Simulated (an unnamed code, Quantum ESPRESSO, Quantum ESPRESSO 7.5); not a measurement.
# Tuning the work function of W(110)

Aim: how a monolayer of each of several elements shifts the work function of W(110).

Program: Quantum ESPRESSO 7.5. Level of theory: plane-wave DFT, PBE, GBRV ultrasoft pseudopotentials (geometry by the unnamed code with PAW datasets; geometry under PBE). Results are calculated unless marked as measured.

Experimental background.

“Anisotropic work function of elemental crystals” (2019, arxiv:1902.07811) quotes from earlier work for W (clean (110) face): work function (clean (110) face) 5.25 eV.

Report form: the programs' logs are mostly left out.

### Step 1. The starting structure

The cell holds 5 atoms: 5 W. Cell: a = 2.737 Å, b = 2.737 Å, c = 24.938 Å, α = 90.0°, β = 90.0°, γ = 70.5°. It derives from W. Vacuum lies along c.

This is the clean slab. Each overlayer is one atom a surface cell, set on the long-bridge site and held there by symmetry.

### Step 2. Relaxation with the unnamed code, clean face

The geometry comes first, from a plane-wave PAW code, so that the later runs on this slab share one structure.

The input, input.yaml:

```yaml
crystal:
  lattice:
    - [2.2344574285, -1.58, 0.0]
    - [2.2344574285, 1.58, 0.0]
    - [0.0, 0.0, 24.9378297142]
  atoms:
    - { symbol: W, position: [0.0, 0.0, 0.3207977635] }
    - { symbol: W, position: [0.5, 0.5, 0.4103988818] }
    - { symbol: W, position: [0.0, 0.0, 0.5] }
    - { symbol: W, position: [0.5, 0.5, 0.5896011182] }
    - { symbol: W, position: [0.0, 0.0, 0.6792022365] }
kpoints:
  mp_grid: { grid: [10, 10, 1] }
hamiltonian:
  xc: pbe
scf:
  occupations: { method: fermi_dirac, width: 0.1 }
  convergence: { dr2_threshold: 1.0e-08 }
efield:
  axis: 3
  dipole_correction: true
  ramp_position: 0.97
  ramp_width: 0.04
relax:
  f_tol: 0.01
  constraints: [{ sites: [0, 1, 2] }]
output:
  write_potential: true
  write_density: true
  volumetric_format: npy
```

Started as:

```
dft run input.yaml --threads 4 --pin off --max-ram 8192MiB --backend cpu --events-out ev --progress --plain --runs-dir out
```

Run time: 29 s. Hardware: 4 threads of Arm Neoverse V1, shared host; peak memory 0.57 GiB; 1.7 min of CPU time.

Step by step:

```tsv
step	energy less that of the first step (eV)	largest force component (eV/Å)
1	0.0000	0.6855
2	0.0433	1.3541
3	-0.0140	0.0886
4	-0.0144	0.0048
```

Relaxation step 2 was tried and not accepted.

The atoms that moved most (Å):

```tsv
atom	dx	dy	dz	length
W4	0.000	0.000	0.040	0.040
```

The relaxation lowers the energy by 3 meV an atom. Held were the atoms numbered 1, 2 and 3; the forces quoted are those on the free ones.

This step gave:

* free energy: -51921.2396 eV
* energy at zero smearing: -51921.1714 eV
* smearing term TS: 0.1363 eV
* Fermi energy: 7.601 eV
* symmetry operations: 4
* work function of the upper face: 4.840 eV
* work function of the lower face: 4.899 eV
* dipole along the normal: 0.002301 e·Å

### Step 3. SCF with pw.x, clean face

Open boundaries by another road: assume_isolated = 'esm' with bc1, the slab centred on z = 0.

Level of this step: plane-wave DFT, PBE, GBRV ultrasoft pseudopotentials (Quantum ESPRESSO 7.5).

The input, clean.esm.in:

```
&control
  prefix = 'clean.esm'
  outdir = './out'
  pseudo_dir = './pseudo'
  calculation = 'scf'
  tprnfor = .true.
/
&system
  ibrav = 0
  nat = 5
  ntyp = 1
  ecutwfc = 40
  ecutrho = 200
  occupations = 'smearing'
  smearing = 'mv'
  degauss = 0.02
  assume_isolated = 'esm'
  esm_bc = 'bc1'
/
&electrons
  conv_thr = 1e-07
  mixing_beta = 0.4
  electron_maxstep = 120
  mixing_mode = 'local-TF'
/
ATOMIC_SPECIES
  W   183.8400  w_pbe_v1.2.uspp.F.UPF
CELL_PARAMETERS angstrom
  2.23445742850000 -1.58000000000000 0.00000000000000
  2.23445742850000 1.58000000000000 0.00000000000000
  0.00000000000000 0.00000000000000 24.93782971420000
ATOMIC_POSITIONS crystal
  W   0.000000000000 0.000000000000 -0.179116249942
  W   0.500000000000 0.500000000000 -0.089515131642
  W   0.000000000000 0.000000000000 0.000085986558
  W   0.500000000000 0.500000000000 0.091298120633
  W   0.000000000000 -0.000000000000 0.179116249942
K_POINTS automatic
  10 10 1 0 0 0
```

Started as:

```
OMP_NUM_THREADS=1 mpirun -n 4 pw.x -nk 4 -in clean.esm.in > clean.esm.out
```

This step gave:

```
free energy                                                    : -10822.9193 eV
Fermi energy                                                   : -4.867 eV
vacuum line at the lower end of the cell, over the Fermi level : 4.896 eV
vacuum line at the upper end of the cell, over the Fermi level : 4.838 eV
```

The potential energy, planar mean oscillates, so the rows of the table below give means over windows of 2.2 Å about each position, cut where the curve ends. Its maxima inside the range that stand out by 2 % of the span (Å: eV): -3.4: -2.80, -1.1: -3.06, 1.1: -2.62, 3.4: -3.29. Its minima: -4.5: -15.3, -2.2: -15.9, 0.0: -15.8, 2.3: -15.9, 4.5: -15.3.

Electrostatic potential energy of an electron; zero at the Fermi level. Potential energy, planar mean against z; means over each step:

```tsv
z (Å)	potential energy, planar mean (eV)
-11.37	4.90
-9.17	4.89
-6.97	4.43
-4.77	-8.57
-2.57	-9.84
-0.37	-9.86
1.83	-9.71
4.03	-9.66
6.23	2.18
8.43	4.82
10.63	4.84
```

The vacuum levels are read from the outermost 0.7 Å of the cell on either side.

The run needed 21 iterations to bring the estimated error under 1e-07 Ry; the largest force on any atom, held or free, is 0.68 eV/Å.

Inside the slab this potential holds the local part of the pseudopotentials, which can be repulsive at the nuclei; only its value in the vacuum has a meaning of its own.

### Step 4. Projected density of states, clean face

Projections on atomic orbitals tell which layers and orbitals hold the states near the zero of energy.

The input, clean.pdos.in:

```
&projwfc
  prefix = 'clean.esm'
  outdir = './out'
  filpdos = 'clean.pdos'
  Emin = -12.867
  Emax = -0.867
  DeltaE = 0.1
  ngauss = 0
  degauss = 0.01
/
```

Started as:

```
OMP_NUM_THREADS=1 mpirun -n 4 projwfc.x -in clean.pdos.in > clean.pdos.out
```

Numbers from this step:

| Quantity | Value |
| --- | --- |
| spilling of the projection | 9.00e-4 |

Projected DOS an atom over height of the atomic layer and energy from the Fermi level. Columns are the atomic layers from the bottom up.

Values in states/eV, 22 rows by 5 columns, each cell a mean:
```
0.98 1.02 0.95 1.01 1.00
0.99 0.76 0.71 0.75 0.98
0.96 0.71 0.83 0.72 0.96
1.38 0.55 0.56 0.53 1.31
1.06 0.23 0.27 0.24 1.07
0.83 0.31 0.32 0.31 0.79
1.74 0.75 0.78 0.77 1.76
1.61 1.03 1.24 1.00 1.61
1.11 1.08 1.28 1.11 1.06
1.24 1.23 1.28 1.21 1.18
1.30 1.66 1.41 1.67 1.29
0.80 1.39 1.66 1.40 0.83
0.33 0.50 0.36 0.50 0.33
0.87 1.06 0.87 1.05 0.86
0.68 1.01 0.75 1.02 0.76
0.54 1.12 1.00 1.13 0.57
0.33 0.69 0.75 0.68 0.34
0.27 0.59 0.69 0.59 0.28
0.15 0.25 0.24 0.24 0.15
0.09 0.19 0.22 0.19 0.09
0.06 0.12 0.11 0.12 0.06
0.05 0.10 0.09 0.10 0.06
```
Columns: height of the atomic layer (Å) from -4.47 to 4.47; rows upwards: energy from the Fermi level (eV) from -8 to 1.5.

The atomic orbitals miss 0.1 % of the occupied states; for empty states the projections can miss much more.

### Step 5. Geometry from the unnamed code, Si overlayer

Level of this step: plane-wave DFT, PBE, unnamed-code PAW (unnamed code).

System of this step: W(110), 5 layers, one monolayer of Si on longbridge sites. The cell holds 6 atoms: 5 W and 1 Si. Its edges and angles: a = 2.737 Å, b = 2.737 Å, c = 27.938 Å, α = 90.0°, β = 90.0°, γ = 70.5°. It derives from W. Vacuum lies along c.

input.yaml, the sections that differ from step 2:

```yaml
crystal:
  lattice:
    - [2.2344574285, -1.58, 0.0]
    - [2.2344574285, 1.58, 0.0]
    - [0.0, 0.0, 27.9378297142]
  atoms:
    - { symbol: W, position: [0.0, 0.0, 0.2970882164] }
    - { symbol: W, position: [0.5, 0.5, 0.3770678516] }
    - { symbol: W, position: [0.0, 0.0, 0.4570474868] }
    - { symbol: W, position: [0.5, 0.5, 0.537027122] }
    - { symbol: W, position: [0.0, 0.0, 0.6170067572] }
    - { symbol: Si, position: [0.5, 0.5, 0.6966951172] }
# kpoints, hamiltonian, scf, efield, relax, output: as in step 2
```

Started as:

```
dft run input.yaml --threads 4 --pin off --max-ram 8192MiB --backend cpu --events-out ev --progress --plain --runs-dir out
```

Elapsed: 30 s, on 4 threads; peak memory 0.62 GiB.

Relaxation path:

```tsv
step	energy less that of the first step (eV)	largest force component (eV/Å)
1	0.0000	0.8949
2	0.0440	1.5120
3	-0.0473	0.1127
4	-0.0478	0.0109
5	-0.0478	0.0002
```

Relaxation step 2 was tried and not accepted.

The atoms that moved most (Å):

```tsv
atom	dx	dy	dz	length
Si6	0.000	0.000	-0.070	0.070
W5	0.000	0.000	0.047	0.047
W4	0.000	0.000	0.023	0.023
```

The relaxation lowers the energy by 8 meV an atom. Held were the atoms numbered 1, 2 and 3; the forces quoted are those on the free ones.

Numbers from this step:

```
free energy                     : -52557.8395 eV
energy at zero smearing         : -52557.7808 eV
smearing term TS                : 0.1173 eV
Fermi energy                    : 7.258 eV
work function of the upper face : 5.220 eV
work function of the lower face : 4.917 eV
dipole along the normal         : -0.01180 e·Å
```

### Step 6. SCF with pw.x, Si overlayer

Level of this step: plane-wave DFT, PBE, GBRV ultrasoft pseudopotentials (Quantum ESPRESSO 7.5).

The input, Si.esm.in:

```
&control
  prefix = 'Si.esm'
  outdir = './out'
  pseudo_dir = './pseudo'
  calculation = 'scf'
  tprnfor = .true.
/
&system
  ibrav = 0
  nat = 6
  ntyp = 2
  ecutwfc = 40
  ecutrho = 200
  occupations = 'smearing'
  smearing = 'mv'
  degauss = 0.02
  assume_isolated = 'esm'
  esm_bc = 'bc1'
/
&electrons
  conv_thr = 1e-07
  mixing_beta = 0.4
  electron_maxstep = 120
  mixing_mode = 'local-TF'
/
ATOMIC_SPECIES
  W   183.8400  w_pbe_v1.2.uspp.F.UPF
  Si  28.0850  si_pbe_v1.uspp.F.UPF
CELL_PARAMETERS angstrom
  2.23445742850000 -1.58000000000000 0.00000000000000
  2.23445742850000 1.58000000000000 0.00000000000000
  0.00000000000000 0.00000000000000 27.93782971420000
ATOMIC_POSITIONS crystal
  W   0.000000000000 0.000000000000 -0.198545385111
  W   0.500000000000 0.500000000000 -0.118565749911
  W   0.000000000000 0.000000000000 -0.038586114711
  W   0.500000000000 0.500000000000 0.042226280457
  W   0.000000000000 0.000000000000 0.123058165923
  Si  0.500000000000 0.500000000000 0.198545385111
K_POINTS automatic
  10 10 1 0 0 0
```

Started as:

```
OMP_NUM_THREADS=1 mpirun -n 4 pw.x -nk 4 -in Si.esm.in > Si.esm.out
```

Read from the output:

- free energy: -10954.2890 eV
- Fermi energy: -5.075 eV
- vacuum line at the lower end of the cell, over the Fermi level: 4.916 eV
- vacuum line at the upper end of the cell, over the Fermi level: 5.234 eV

The potential energy, planar mean oscillates, so the rows of the table below give means over windows of 2.21 Å about each position, cut where the curve ends. Its maxima inside the range that stand out by 2 % of the span (Å: eV): -4.4: -2.81, -2.2: -3.03, 0.0: -2.76, 2.3: -2.65, 4.5: -2.70. Its minima: -5.6: -15.3, -3.3: -15.8, -1.1: -15.8, 1.2: -15.8, 3.5: -15.7, 5.6: -15.1.

Electrostatic potential energy of an electron; zero at the Fermi level. Potential energy, planar mean against z; means over each step:

```tsv
z (Å)	potential energy, planar mean (eV)
-12.87	4.92
-10.66	4.91
-8.45	4.73
-6.24	-6.43
-4.03	-9.69
-1.82	-9.80
0.39	-9.55
2.60	-9.50
4.81	-9.24
7.02	1.97
9.23	5.23
11.44	5.23
13.65	5.23
```

The covered face stands at 5.23 eV against 4.84 eV when clean.

Inside the slab this potential holds the local part of the pseudopotentials, which can be repulsive at the nuclei; only its value in the vacuum has a meaning of its own.

### Step 7. Projected density of states, Si overlayer

The input, Si.pdos.in:

```
&projwfc
  prefix = 'Si.esm'
  outdir = './out'
  filpdos = 'Si.pdos'
  Emin = -13.075
  Emax = -1.075
  DeltaE = 0.1
  ngauss = 0
  degauss = 0.01
/
```

Started as:

```
OMP_NUM_THREADS=1 mpirun -n 4 projwfc.x -in Si.pdos.in > Si.pdos.out
```

Numbers from this step:

```
spilling of the projection : 0.0017
```

Projected DOS an atom over height of the atomic layer and energy from the Fermi level. Columns are the atomic layers from the bottom up.

Ten even steps from '_' (0.05 states/eV) to '@' (1.77 states/eV), each cell a mean:
```
++====++++..
++========..
++--====--..
%%::::::::..
==__....::::
++..::::====
@@========--
%%++##++++__
****######::
########%%--
##@@%%@@%%::
--**##**++::
::::::::::..
++**==++--..
--++==++--__
::++++++==__
..====--::..
..::----::__
__..........
____..__....
____________
________....
```
Columns: height of the atomic layer (Å) from -5.55 to 5.55; rows upwards: energy from the Fermi level (eV) from -8.00 to 1.40.

The atomic orbitals miss 0.2 % of the occupied states; for empty states the projections can miss much more.

### Step 8. Relaxation with the unnamed code, Ge overlayer

Level of this step: plane-wave DFT, PBE, unnamed-code PAW (unnamed code).

System of this step: W(110), 5 layers, one monolayer of Ge on longbridge sites. The cell holds 6 atoms: 5 W and 1 Ge. Its edges and angles: a = 2.737 Å, b = 2.737 Å, c = 27.938 Å, α = 90.0°, β = 90.0°, γ = 70.5°. It derives from W. Vacuum lies along c.

input.yaml, as its differences from the input of step 5:

```diff
@@ -11,3 +11,3 @@
     - { symbol: W, position: [0.0, 0.0, 0.6170067572] }
-    - { symbol: Si, position: [0.5, 0.5, 0.6966951172] }
+    - { symbol: Ge, position: [0.5, 0.5, 0.7006141181] }
 kpoints:
```

Started as:

```
dft run input.yaml --threads 4 --pin off --max-ram 8192MiB --backend cpu --events-out ev --progress --plain --runs-dir out
```

It took 32 s on 4 threads; peak memory 0.66 GiB.

Relaxation path:

```tsv
step	energy less that of the first step (eV)	largest force component (eV/Å)
1	0.0000	0.7019
2	0.1383	2.0182
3	-0.0301	0.1552
4	-0.0315	0.0088
```

Relaxation step 2 was tried and not accepted.

The atoms that moved most (Å):

```tsv
atom	dx	dy	dz	length
Ge6	0.000	0.000	-0.055	0.055
W5	0.000	0.000	0.045	0.045
W4	0.000	0.000	0.023	0.023
```

Final coordinates:

```xyz
6
Lattice="2.2345 -1.5800 0.0000 2.2345 1.5800 0.0000 0.0000 0.0000 27.9378" Properties=species:S:1:pos:R:3
W     0.0000    0.0000    8.3000
W     2.2345    0.0000   10.5345
W     0.0000    0.0000   12.7689
W     2.2345    0.0000   15.0263
W     0.0000    0.0000   17.2826
Ge    2.2345    0.0000   19.5182
```

The relaxation lowers the energy by 5 meV an atom. Held were the atoms numbered 1, 2 and 3; the forces quoted are those on the free ones.

This step gave:

* free energy: -56217.1534 eV
* energy at zero smearing: -56217.0965 eV
* smearing term TS: 0.1137 eV
* Fermi energy: 7.762 eV
* work function of the upper face: 4.698 eV
* work function of the lower face: 4.918 eV
* dipole along the normal: 0.008595 e·Å

### Step 9. SCF with pw.x, Ge overlayer

Level of this step: plane-wave DFT, PBE, GBRV ultrasoft pseudopotentials (Quantum ESPRESSO 7.5).

The input, Ge.esm.in:

```
&control
  prefix = 'Ge.esm'
  outdir = './out'
  pseudo_dir = './pseudo'
  calculation = 'scf'
  tprnfor = .true.
/
&system
  ibrav = 0
  nat = 6
  ntyp = 2
  ecutwfc = 40
  ecutrho = 200
  occupations = 'smearing'
  smearing = 'mv'
  degauss = 0.02
  assume_isolated = 'esm'
  esm_bc = 'bc1'
/
&electrons
  conv_thr = 1e-07
  mixing_beta = 0.4
  electron_maxstep = 120
  mixing_mode = 'local-TF'
/
ATOMIC_SPECIES
  W   183.8400  w_pbe_v1.2.uspp.F.UPF
  Ge  72.6300  ge_pbe_v1.4.uspp.F.UPF
CELL_PARAMETERS angstrom
  2.23445742850000 -1.58000000000000 0.00000000000000
  2.23445742850000 1.58000000000000 0.00000000000000
  0.00000000000000 0.00000000000000 27.93782971420000
ATOMIC_POSITIONS crystal
  W   0.000000000000 0.000000000000 -0.200771166207
  W   0.500000000000 0.500000000000 -0.120791531007
  W   0.000000000000 0.000000000000 -0.040811895807
  W   0.500000000000 0.500000000000 0.039988277473
  W   0.000000000000 -0.000000000000 0.120750081420
  Ge  0.500000000000 0.500000000000 0.200771166207
K_POINTS automatic
  10 10 1 0 0 0
```

Started as:

```
OMP_NUM_THREADS=1 mpirun -n 4 pw.x -nk 4 -in Ge.esm.in > Ge.esm.out
```

This step gave:

```
free energy                                                    : -13730.7272 eV
Fermi energy                                                   : -4.813 eV
vacuum line at the lower end of the cell, over the Fermi level : 4.925 eV
vacuum line at the upper end of the cell, over the Fermi level : 4.701 eV
```

The potential energy, planar mean oscillates, so the rows of the table below give means over windows of 2.27 Å about each position, cut where the curve ends. Its maxima inside the range that stand out by 2 % of the span (Å: eV): -4.5: -2.86, -2.2: -3.08, 0.0: -2.69, 2.2: -2.68, 4.5: -1.98. Its minima: -5.6: -15.3, -3.4: -15.9, -1.2: -15.8, 1.2: -15.8, 3.4: -15.7, 5.6: -13.5.

Electrostatic potential energy of an electron; zero at the Fermi level. Table of potential energy, planar mean by z; means over each step:

```tsv
z (Å)	potential energy, planar mean (eV)
-12.84	4.93
-10.57	4.92
-8.30	4.60
-6.03	-7.92
-3.76	-9.72
-1.49	-9.77
0.78	-9.62
3.05	-9.59
5.32	-7.71
7.59	3.73
9.86	4.70
12.13	4.70
```

The covered face stands at 4.70 eV against 4.84 eV when clean.

Inside the slab this potential holds the local part of the pseudopotentials, which can be repulsive at the nuclei; only its value in the vacuum has a meaning of its own.

### Step 10. Projected density of states, Ge overlayer

The input, Ge.pdos.in:

```
&projwfc
  prefix = 'Ge.esm'
  outdir = './out'
  filpdos = 'Ge.pdos'
  Emin = -12.813
  Emax = -0.813
  DeltaE = 0.1
  ngauss = 0
  degauss = 0.01
/
```

Started as:

```
OMP_NUM_THREADS=1 mpirun -n 4 projwfc.x -in Ge.pdos.in > Ge.pdos.out
```

Read from the output:

```
spilling of the projection : 0.0012
```

Projected DOS an atom over height of the atomic layer and energy from the Fermi level. Columns are the atomic layers from the bottom up.

Values in states/eV, 22 rows by 6 columns, each cell a mean:
```
1.07 0.88 0.91 0.97 0.98 0.32
1.03 0.77 0.71 0.78 0.87 0.34
0.99 0.70 0.80 0.75 0.63 0.22
1.43 0.49 0.40 0.37 0.48 0.21
0.88 0.22 0.25 0.28 0.53 0.27
1.00 0.39 0.41 0.51 0.82 0.63
1.73 0.78 0.80 0.82 0.91 0.73
1.56 1.08 1.39 1.13 1.10 0.30
1.08 1.11 1.21 1.21 1.28 0.33
1.34 1.26 1.29 1.30 1.60 0.79
1.27 1.69 1.50 1.77 1.58 0.61
0.63 1.26 1.43 1.24 0.97 0.39
0.39 0.50 0.40 0.44 0.56 0.37
0.95 1.14 0.86 0.96 0.73 0.25
0.65 1.03 0.86 0.96 0.71 0.21
0.50 1.01 0.96 1.01 0.68 0.19
0.35 0.75 0.76 0.62 0.42 0.15
0.26 0.54 0.64 0.58 0.40 0.17
0.13 0.22 0.22 0.24 0.28 0.22
0.10 0.20 0.22 0.19 0.15 0.14
0.05 0.10 0.10 0.10 0.19 0.37
0.06 0.11 0.10 0.11 0.18 0.28
```
Columns: height of the atomic layer (Å) from -5.61 to 5.61; rows upwards: energy from the Fermi level (eV) from -8.00 to 1.40.

The atomic orbitals miss 0.1 % of the occupied states; for empty states the projections can miss much more.

### Step 11. Geometry from the unnamed code, Sn overlayer

Level of this step: plane-wave DFT, PBE, unnamed-code PAW (unnamed code).

System of this step: W(110), 5 layers, one monolayer of Sn on longbridge sites. The cell holds 6 atoms: 5 W and 1 Sn. Cell: a = 2.737 Å, b = 2.737 Å, c = 27.938 Å, α = 90.0°, β = 90.0°, γ = 70.5°. It derives from W. Vacuum lies along c.

input.yaml, as its differences from the input of step 8:

```diff
@@ -11,3 +11,3 @@
     - { symbol: W, position: [0.0, 0.0, 0.6170067572] }
-    - { symbol: Ge, position: [0.5, 0.5, 0.7006141181] }
+    - { symbol: Sn, position: [0.5, 0.5, 0.708709367] }
 kpoints:
```

Started as:

```
dft run input.yaml --threads 4 --pin off --max-ram 8192MiB --backend cpu --events-out ev --progress --plain --runs-dir out
```

Wall time 36 s (4 threads); peak memory 0.64 GiB; 2.4 min of CPU time.

Step by step:

```tsv
step	energy less that of the first step (eV)	largest force component (eV/Å)
1	0.0000	0.4108
2	0.2930	2.5933
3	-0.0074	0.2315
4	-0.0122	0.0119
5	-0.0122	0.0004
```

Relaxation step 2 was tried and not accepted.

The atoms that moved most (Å):

```tsv
atom	dx	dy	dz	length
W5	0.000	0.000	0.044	0.044
W4	0.000	0.000	0.024	0.024
Sn6	0.000	0.000	-0.014	0.014
```

Final coordinates:

```xyz
6
Lattice="2.2345 -1.5800 0.0000 2.2345 1.5800 0.0000 0.0000 0.0000 27.9378" Properties=species:S:1:pos:R:3
W     0.0000    0.0000    8.3000
W     2.2345    0.0000   10.5345
W     0.0000    0.0000   12.7689
W     2.2345    0.0000   15.0278
W     0.0000    0.0000   17.2816
Sn    2.2345    0.0000   19.7855
```

The relaxation lowers the energy by 2 meV an atom. Held were the atoms numbered 1, 2 and 3; the forces quoted are those on the free ones.

Numbers from this step:

- free energy: -57945.6406 eV
- energy at zero smearing: -57945.5827 eV
- smearing term TS: 0.1158 eV
- Fermi energy: 8.549 eV
- work function of the upper face: 3.962 eV
- work function of the lower face: 4.920 eV
- dipole along the normal: 0.03738 e·Å

(Continued in part 2 of 2.)

[Logs are printed without paths, hosts, clocks, repeated set-up lines and the standing remarks that a program may print on its own settings, such as how far it seeks lower states.]

[Hosts, paths, dates, database ids (printed as entryN), source tags and the programs' standing remarks are cut or masked in the printed files.]

[Maps of the electrostatic potential energy from the unnamed code leave out the sawtooth potential of an applied field or a dipole correction, so their vacuum need not be flat; planar profiles and work functions include it.]
